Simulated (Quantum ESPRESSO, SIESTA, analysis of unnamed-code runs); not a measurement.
# MgF2 (P4_2/mnm):Mg_i (4-fold void), a ladder of methods on one cell (SIESTA)

Question: at which Fermi levels does Mg_i (4-fold void) in MgF2 (P4_2/mnm) change its charge, and how much of the answer depends on the k-points? The model is a cell of 72 host atoms with 1 Mg put in.

Main program and level: SIESTA 5.4.2; SIESTA numerical-orbital DFT, PBEsol, DZP basis, PseudoDojo 0.4.1 potentials converted to PSML; charged supercells in a uniform background, point-charge correction with alignment at far sites.

## Step 1: The starting structure

The cell holds 73 atoms: 25 Mg and 48 F. Cell: a = 9.237 Å, b = 9.237 Å, c = 9.294 Å, α = 90.0°, β = 90.0°, γ = 90.0°. It derives from MgF2 (space group P4_2/mnm). Nearest the centre at fractional (0.000, 0.250, 0.250): Mg73 at 0.00 Å, F40 at 1.84 Å, F45 at 1.84 Å, F6 at 1.84 Å, F11 at 1.84 Å, Mg26 at 2.44 Å, Mg8 at 2.44 Å, Mg37 at 2.44 Å.

As a file:

```xyz
73
Lattice="9.2368 0.0000 0.0000 0.0000 9.2368 0.0000 0.0000 0.0000 9.2945" Properties=species:S:1:pos:R:3 pbc="T T T"
Mg    2.3092    2.3092    1.5491
Mg    0.0000    0.0000    0.0000
F     3.2138    3.2138    0.0000
F     3.7138    0.9046    1.5491
F     1.4046    1.4046    0.0000
F     0.9046    3.7138    1.5491
Mg    2.3092    2.3092    4.6472
Mg    0.0000    0.0000    3.0982
F     3.2138    3.2138    3.0982
F     3.7138    0.9046    4.6472
F     1.4046    1.4046    3.0982
F     0.9046    3.7138    4.6472
Mg    2.3092    2.3092    7.7454
Mg    0.0000    0.0000    6.1963
F     3.2138    3.2138    6.1963
F     3.7138    0.9046    7.7454
F     1.4046    1.4046    6.1963
F     0.9046    3.7138    7.7454
Mg    2.3092    6.9276    1.5491
Mg    0.0000    4.6184    0.0000
F     3.2138    7.8322    0.0000
F     3.7138    5.5230    1.5491
F     1.4046    6.0231    0.0000
F     0.9046    8.3323    1.5491
Mg    2.3092    6.9276    4.6472
Mg    0.0000    4.6184    3.0982
F     3.2138    7.8322    3.0982
F     3.7138    5.5230    4.6472
F     1.4046    6.0231    3.0982
F     0.9046    8.3323    4.6472
Mg    2.3092    6.9276    7.7454
Mg    0.0000    4.6184    6.1963
F     3.2138    7.8322    6.1963
F     3.7138    5.5230    7.7454
F     1.4046    6.0231    6.1963
F     0.9046    8.3323    7.7454
Mg    6.9276    2.3092    1.5491
Mg    4.6184    0.0000    0.0000
F     7.8322    3.2138    0.0000
F     8.3323    0.9046    1.5491
F     6.0231    1.4046    0.0000
F     5.5230    3.7138    1.5491
Mg    6.9276    2.3092    4.6472
Mg    4.6184    0.0000    3.0982
F     7.8322    3.2138    3.0982
F     8.3323    0.9046    4.6472
F     6.0231    1.4046    3.0982
F     5.5230    3.7138    4.6472
Mg    6.9276    2.3092    7.7454
Mg    4.6184    0.0000    6.1963
F     7.8322    3.2138    6.1963
F     8.3323    0.9046    7.7454
F     6.0231    1.4046    6.1963
F     5.5230    3.7138    7.7454
Mg    6.9276    6.9276    1.5491
Mg    4.6184    4.6184    0.0000
F     7.8322    7.8322    0.0000
F     8.3323    5.5230    1.5491
F     6.0231    6.0231    0.0000
F     5.5230    8.3323    1.5491
Mg    6.9276    6.9276    4.6472
Mg    4.6184    4.6184    3.0982
F     7.8322    7.8322    3.0982
F     8.3323    5.5230    4.6472
F     6.0231    6.0231    3.0982
F     5.5230    8.3323    4.6472
Mg    6.9276    6.9276    7.7454
Mg    4.6184    4.6184    6.1963
F     7.8322    7.8322    6.1963
F     8.3323    5.5230    7.7454
F     6.0231    6.0231    6.1963
F     5.5230    8.3323    7.7454
Mg    0.0000    2.3092    2.3236
```

The host's dielectric constants go in as inputs: (2.02, 2.02, 2.06) for the electrons alone, (5.67, 5.67, 4.83) with the ions, from a response run on this crystal (DFPT, PBEsol, Quantum ESPRESSO) at that run's own cell.

The cell's shortest repeat is 9.2 Å.

The primitive cell was relaxed at this level beforehand, to 66.08 Å³.

The defect-free supercell was relaxed beforehand, from displaced atoms: they ended at most 0.02 Å from the sites they started about, so the symmetric structure holds.

## Step 2: Band edges

Levels are counted from the valence top, which comes from the unit cell, dense mesh; the energy of the host comes from the defect-free supercell at the defects' own k-points, so that the host's part of the sampling error cancels.

Contents of host.fdf:

```
SystemName                      MgF2
SystemLabel                     host
NumberOfSpecies                 2
NumberOfAtoms                   6
%block ChemicalSpeciesLabel
  1   12 Mg
  2    9 F
%endblock ChemicalSpeciesLabel
LatticeConstant                 1.0 Ang
%block LatticeVectors
     4.618422000     0.000000000     0.000000000
     0.000000000     4.618422000     0.000000000
     0.000000000     0.000000000     3.098152000
%endblock LatticeVectors
AtomicCoordinatesFormat         Fractional
%block AtomicCoordinatesAndAtomicSpecies
     0.500000000     0.500000000     0.500000000  1
     0.000000000     0.000000000     0.000000000  1
     0.695863219     0.695863219     0.000000000  2
     0.804136781     0.195863219     0.500000000  2
     0.304136781     0.304136781     0.000000000  2
     0.195863219     0.804136781     0.500000000  2
%endblock AtomicCoordinatesAndAtomicSpecies
%block kgrid.MonkhorstPack
    8   0   0  0.00
    0   8   0  0.00
    0   0  10  0.00
%endblock kgrid.MonkhorstPack
XC.Functional                   GGA
XC.Authors                      PBEsol
PAO.BasisSize                   DZP
PAO.EnergyShift                 0.005 Ry
Mesh.Cutoff                     300 Ry
OccupationFunction              FD
ElectronicTemperature           0.01 eV
MaxSCFIterations                150
SCF.MustConverge                true
SCF.Mixer.Method                Pulay
SCF.Mixer.Weight                0.2
SCF.Mixer.History               10
SCF.DM.Tolerance                1.0e-4
SCF.H.Tolerance                 1.0e-3 eV
WriteForces                     true
Charge.Mulliken                 end
```

On the command line:

```
$ OMP_NUM_THREADS=1 siesta host.fdf > host.out
```

The log of the run:

```text
Version         : 5.4.2

                           ***********************
                           *  WELCOME TO SIESTA  *
                           ***********************

[...]
reinit: Reading from file host.fdf

reinit: -----------------------------------------------------------------------
reinit: System Name: MgF2
reinit: -----------------------------------------------------------------------
reinit: System Label: host
reinit: -----------------------------------------------------------------------

initatom: Reading input for the pseudopotentials and atomic orbitals ----------
Species number:   1 Atomic number:   12 Label: Mg
Species number:   2 Atomic number:    9 Label: F

[... pseudopotential checks and orbital generation ...]

prinput: Basis input

PAO.BasisType split

%block ChemicalSpeciesLabel
    1   12 Mg                      # Species index, atomic number, species label
    2    9 F                       # Species index, atomic number, species label
%endblock ChemicalSpeciesLabel

%block PAO.Basis                 # Define Basis set
# WARNING: This information might be incomplete!
[...]
siesta: Final energy (eV):
siesta:  Band Struct. =   -1386.076768
siesta:       Kinetic =    3614.615722
siesta:       Hartree =    1898.019994
siesta:         Exch. =    -956.633139
siesta:         Corr. =     -63.743370
siesta:   Exch.-corr. =   -1020.376508
siesta:  Ion-electron =   -7565.937158
siesta:       Ion-ion =   -2836.387997
siesta:         Total =   -5910.065948
siesta:         Fermi =      -7.866777
[...]
siesta: Stress tensor (static) (eV/Ang**3):
siesta:    -0.000025    0.000000    0.000000
siesta:     0.000000   -0.000025    0.000000
siesta:     0.000000    0.000000   -0.000193
[...]
siesta: Cell volume =         66.083030 Ang**3
[...]
siesta: Pressure (static):
siesta:                Solid            Molecule  Units
siesta:           0.00000088          0.00000099  Ry/Bohr**3
siesta:           0.00008089          0.00009052  eV/Ang**3
siesta:           0.12960731          0.14502438  kBar
[...]
mulliken: Qtot =       48.000

Mulliken Atomic Populations:
Atom #   charge [q] valence [e]  Species
     1     1.197354    8.802646  Mg
     2     1.197354    8.802646  Mg
     3    -0.598677    7.598677  F
     4    -0.598677    7.598677  F
     5    -0.598677    7.598677  F
     6    -0.598677    7.598677  F
 Total    -0.000000

Job completed
```

It took 22 s on 1 MPI rank of Arm Neoverse V2, shared host; peak memory 0.21 GiB.

The gap at this level is 6.66 eV.

Test of the sampling: at one point at (¼, ¼, ¼) the host's energy lies under 1 meV an atom below its value on the primitive cell's dense mesh, close enough for the relaxations.

[end of part 1 of 3]

[Logs are printed without paths, hosts, clocks, repeated set-up lines and the standing remarks that a program may print on its own settings, such as how far it seeks lower states.]

[Hosts, paths, dates, database ids (printed as entryN), source tags and the programs' standing remarks are cut or masked in the printed files.]

[For some hosts the program warned that the k-mesh of the response run may be too coarse for force constants and the static dielectric constant; such warnings are not shown here.]

[Charge tables in the logs are Mulliken or Hirshfeld populations, whose sizes and signs can differ; where basis functions stand at a vacancy, SIESTA counts their charge against the missing atom's valence.]

[In relaxation paths of CP2K, step 0 can be the structure after the first move, since the trajectory file begins there, and the last row can be the final structure solved once more.]

[This study's Quantum ESPRESSO runs used version 7.5.]
